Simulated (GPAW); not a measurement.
**Optical response of TePb**

Aim: the dielectric function of TePb, and the optical constants that follow from it.

Main program and level: GPAW 26.7.0; DFT, LDA, plane-wave PAW (GPAW data sets), scalar-relativistic, RPA, optical limit.

**1. Starting point**

Symmetry: Fm-3m, No. 225, cubic system. The conventional cell has a = 6.462 Å, b = 6.462 Å, c = 6.462 Å, α = 90.00°, β = 90.00°, γ = 90.00°. Nearest to Pb lie 6 Te at 3.23 Å. Nearest to Te lie 6 Pb at 3.23 Å. Farther neighbours and most contacts between anions are not listed.

Coordinates:

```cif
data_structure
_symmetry_space_group_name_H-M 'P 1'
_symmetry_Int_Tables_number 1
_cell_length_a 4.5693
_cell_length_b 4.5693
_cell_length_c 4.5693
_cell_angle_alpha 60.000
_cell_angle_beta 60.000
_cell_angle_gamma 60.000
_cell_volume 67.46
loop_
_atom_site_label
_atom_site_type_symbol
_atom_site_fract_x
_atom_site_fract_y
_atom_site_fract_z
_atom_site_occupancy
Pb1 Pb 0.00000 0.00000 0.00000 1
Te2 Te 0.50000 0.50000 0.50000 1
```

**2. Bands for the response**

The response needs many more empty bands than the density does.

This step: DFT, LDA, plane-wave PAW (GPAW data sets), scalar-relativistic, bands at fixed density (GPAW 26.7.0).

File nscf.py:

```python
from ase.dft.bandgap import bandgap
from gpaw import GPAW, FermiDirac

calc = GPAW('gs.gpw').fixed_density(kpts={'size': (9, 9, 9), 'gamma': True}, nbands=66, convergence={'bands': 60},
                                    occupations=FermiDirac(0.001), txt='nscf.txt')
print('gap (eV)', bandgap(calc, output=None)[0])
print('direct gap (eV)', bandgap(calc, direct=True, output=None)[0])
print('top band over the Fermi level (eV)', min(calc.get_eigenvalues(kpt=k)[59] for k in range(len(calc.get_ibz_k_points()))) - calc.get_fermi_level())
calc.write('full.gpw', mode='all')
```

Started as:

```sh
OMP_NUM_THREADS=1 python nscf.py
```

Numbers of over 12 decimals in the logs are rounded to 6 here.

The log of the run:

```text
Diagonalizing LCAO Hamiltonian
Converting LCAO to pw mode
convergence criteria:
- Maximum integral of absolute [eigenst]ate change: 4e-08 eV^2 / valence electron
maximum number of iterations: 150

SCF iterations
|iter     |      energy | eigst |  dens |
|iter:   1||             | +3.96 |       |
|iter:   2||             | +2.73 |       |
|iter:   3||             | +1.65 |       |
|iter:   4||             | +0.50 |       |
|iter:   5||             | -0.32 |       |
|iter:   6||             | -1.11 |       |
|iter:   7||             | -1.77 |       |
|iter:   8||             | -2.51 |       |
|iter:   9||             | -3.14 |       |
|iter:  10||             | -3.84 |       |
|iter:  11||             | -4.48 |       |
|iter:  12||             | -5.17 |       |
|iter:  13||             | -5.74 |       |
|iter:  14||             | -6.14 |       |
|iter:  15||             | -6.44 |       |
|iter:  16||             | -6.74 |       |
|iter:  17||             | -7.05 |       |
|iter:  18||             | -7.32 |       |
|iter:  19||             | -7.57c|       |
SCF steps: 19
  __  _  _
 | _ |_)|_||  |
 |__||  | ||/\| - 26.7.0

Versions:
  Python: 3.12.14
  ASE:    3.29.0
  Numpy:  2.5.5
  Scipy:  1.18.1
  Libxc:  7.0.0

Input parameters:
  mode=PW(ecut=500.0),
  convergence={'bands': 60},
  gpts=array([24, 24, 24]),
  kpts=MonkhorstPack(size=(9, 9, 9), gamma=True),
  maxiter=150,
  nbands=66,
  occupations=Occupations(name='fermi-dirac', width=0.001, fixmagmom=False),
  parallel={},
  xc=XC(name='LDA')

--- standard output ---
gap (eV) 0.811050
direct gap (eV) 0.811050
top band over the Fermi level (eV) 36.867654
```

It took 2.2 min on 1 thread of Arm Neoverse V1, shared host; peak memory 0.22 GiB.

Numbers from this step:

- gap on the k-mesh: 0.8111 eV
- direct gap on the mesh: 0.8111 eV

**3. Dielectric function, RPA**

Transitions between filled and empty bands, summed over the zone, give the optical response, so mesh, band count and broadening shape it.

The induced potential is part of this response.

This step: DFT, LDA, plane-wave PAW (GPAW data sets), scalar-relativistic, RPA, optical limit (GPAW 26.7.0).

File df.py:

```python
from gpaw.response.df import DielectricFunction

df = DielectricFunction('full.gpw', frequencies={'type': 'nonlinear', 'domega0': 0.03, 'omega2': 8},
                        ecut=50,
                        eta=0.15,
                        nbands=60,
                        txt='df.txt')
for direction in ['x']:
    df.get_dielectric_function(xc='RPA', direction=direction, filename=f'df_{direction}.csv')
```

Started as:

```sh
OMP_NUM_THREADS=1 python df.py
```

The log of the run:

```text
Using integrator: PointIntegrator
NonLinearFrequencyDescriptor(from 0.000 to 58.991 eV, 486 points)
Nonperiodic BCs:  [False False False]
Using integrator: PointIntegrator
NonLinearFrequencyDescriptor(from 0.000 to 58.991 eV, 486 points)
Nonperiodic BCs:  [False False False]

Calculating chi0 body with:
    Ground state adapter containing:
    Number of spins: 1
    Number of kpoints: 729
    Number of irreducible kpoints: 35
    Number of completely occupied states: 10
    Number of partially occupied states: 10

    Linear response parametrization:
    q_c: [0.0, 0.0, 0.0]
    Number of frequency points: 486
    Planewave cutoff: 50.0
    Number of bands: 60
    Number of planewaves: 59
    Broadening (eta): 0.15

Integrating chi0 body.

Symmetries of q_c:
    Direct symmetries (Uq -> q): 48
    Indirect symmetries (TUq -> q): 0
In total 48 allowed symmetries.

35 groups of equivalent kpoints. 95.198903% reduction.

Integral kind: spectral function

Calculating chi0 optical extensions with:
    Ground state adapter containing:
    Number of spins: 1
    Number of kpoints: 729
    Number of irreducible kpoints: 35
    Number of completely occupied states: 10
    Number of partially occupied states: 10

    Linear response parametrization:
    Number of frequency points: 486
    Planewave cutoff: 50.0
    Number of bands: 60
    Number of planewaves: 59
    Broadening (eta): 0.15
Integrating chi0 head and wings.

Symmetries of q_c:
    Direct symmetries (Uq -> q): 48
    Indirect symmetries (TUq -> q): 0
In total 48 allowed symmetries.

35 groups of equivalent kpoints. 95.198903% reduction.

Integral kind: spectral function wings
```

Run time: 16 s. Hardware: 1 thread; peak memory 0.31 GiB.

This step gave:

```
electronic dielectric constant ε∞, mean over x, y and z (by symmetry where fewer were run) : 29.16
```

Sum at mesh points, not converged in k; values under the direct gap are tails of Lorentzian lines. Im ε, E ∥ x against photon energy; read off at these points:

photon energy (eV), Im ε, E ∥ x and a bar:
```
     0.00        0.0 
     0.50        1.6 #
     1.00        6.8 ###
     1.50       31.4 ##############
     1.80       69.0 ##############################
     2.00       52.8 #######################
     2.50       27.2 ############
     3.00       10.8 #####
     3.50        7.0 ###
     4.00        3.7 ##
     4.50        2.8 #
     5.00        1.8 #
     5.50        2.1 #
     6.00        2.9 #
     6.50        3.0 #
     7.00        3.8 ##
     7.50        3.0 #
     8.00        2.2 #
     8.50        1.6 #
     9.00        1.6 #
     9.50        1.1 
    10.00        1.3 #
    10.50        1.0 
    11.00        1.0 
    11.50        0.8 
    12.00        0.7 
    12.50        0.6 
    13.00        0.5 
    13.50        0.6
```

The reflectivity at normal incidence, E ∥ x has structure finer than the step of the table below, so its rows give means over 0.5 eV, whole bins alone (the curve runs from 0 to 14.0 eV). Peaks (eV: height): 2.70: 77.4, 7.67: 46.6, 10.45: 36.1, 11.18: 38.4, 12.42: 32.6, 13.86: 26.3.

Sum at mesh points, not converged in k. Table of reflectivity at normal incidence, E ∥ x by photon energy; means over each step:

```tsv
photon energy (eV)	reflectivity at normal incidence, E ∥ x (%)
0.5	48.7
1.0	53.5
1.5	60.9
2.0	69.1
2.5	75.3
3.0	73.5
3.5	71.9
4.0	70.3
4.5	66.8
5.0	55.4
5.5	34.1
6.0	27.6
6.5	29.9
7.0	34.5
7.5	43.3
8.0	43.9
8.5	40.6
9.0	38.1
9.5	36.8
10.0	32.6
10.5	33.3
11.0	34.5
11.5	34.3
12.0	27.3
12.5	29.9
13.0	25.6
13.5	21.2
```

The loss function −Im 1/ε at q → 0, E ∥ x has structure finer than the step of the table below, so its rows give means over 0.5 eV, whole bins alone (the curve runs from 0 to 14.0 eV). Peaks (eV: height): 13.08: 2.18.

Sum at mesh points, not converged in k; values under the direct gap are tails of Lorentzian lines. The loss function −Im 1/ε at q → 0, E ∥ x by energy loss; means over each step:

```tsv
energy loss (eV)	loss function −Im 1/ε at q → 0, E ∥ x
0.5	0.00165
1.0	0.00457
1.5	0.00989
2.0	0.0173
2.5	0.0220
3.0	0.0368
3.5	0.0491
4.0	0.0700
4.5	0.101
5.0	0.208
5.5	0.368
6.0	0.326
6.5	0.298
7.0	0.249
7.5	0.241
8.0	0.301
8.5	0.407
9.0	0.441
9.5	0.594
10.0	0.600
10.5	0.723
11.0	0.723
11.5	1.00
12.0	1.24
12.5	1.38
13.0	1.89
13.5	1.81
```

Sum at mesh points, not converged in k; values under the direct gap are tails of Lorentzian lines. The Im ε, E ∥ x by photon energy; read off at these points:

```tsv
photon energy (eV)	without local fields	with local fields
0.00	0	0
0.50	1.71	1.56
1.00	7.50	6.77
1.50	35.9	31.4
1.80	76.9	69.0
2.00	56.3	52.8
2.50	26.1	27.2
3.00	10.7	10.8
3.50	6.97	6.97
4.00	3.71	3.70
4.50	2.79	2.76
5.00	2.03	1.82
5.50	2.80	2.11
6.00	4.13	2.88
6.50	4.22	2.98
7.00	5.00	3.82
7.50	3.23	3.03
8.00	2.46	2.19
8.50	1.88	1.55
9.00	1.99	1.57
9.50	1.54	1.05
10.00	1.60	1.34
10.50	1.06	0.984
11.00	1.02	1.04
11.50	0.803	0.763
12.00	0.822	0.708
12.50	0.600	0.575
13.00	0.500	0.467
13.50	0.563	0.563
```

Optical constants at common wavelengths, from n + ik = √ε:

```tsv
wavelength (nm)	n	k	R (%)	1/α
800	7.48	2.519	61.8	25 nm
532	3.52	5.689	73.3	7.4 nm
405	1.39	3.765	72.1	8.6 nm
365	1.11	3.367	71.9	8.6 nm
308	0.73	2.539	68.9	9.7 nm
248	0.55	1.662	57.5	12 nm
193	1.09	1.415	31.5	11 nm
```

Below the direct gap, k and the depth come from the tails of the Lorentzian lines, not from transitions.

**4. Outcome**

| Quantity | Value |
| --- | --- |
| electronic dielectric constant ε∞, mean over x, y and z (by symmetry where fewer were run) (RPA) | 29.2 |

What this shows: At this level (LDA, RPA) TePb has ε∞ = 29.2 and n = 5.95 at 1550 nm. On the mesh the gap is 0.81 eV and the least direct gap 0.81 eV. Local fields change the static value along x from 31.46 to 29.16 (-7 %). Excitons and phonon-assisted transitions are missing; LDA gaps are as a rule too small, which pulls the onset down and ε∞ up, while the missing spin-orbit coupling works the other way with such heavy atoms. Spin-orbit coupling is left out although heavy atoms are present. The sum runs over mesh points 0.19 Å⁻¹ apart with no interpolation, so peaks are partly noise of the mesh; over so small a direct gap single mesh points weigh heavily, so ε∞, n and their changes from run to run can be far off.

[Machine, clock and banner lines and Python warnings are left out of the logs.]

[Logs are printed without paths, hosts, clocks, repeated set-up lines and the standing remarks that a program may print on its own settings, such as how far it seeks lower states.]

[Hosts, paths, dates, database ids (printed as entryN), source tags and the programs' standing remarks are cut or masked in the printed files.]
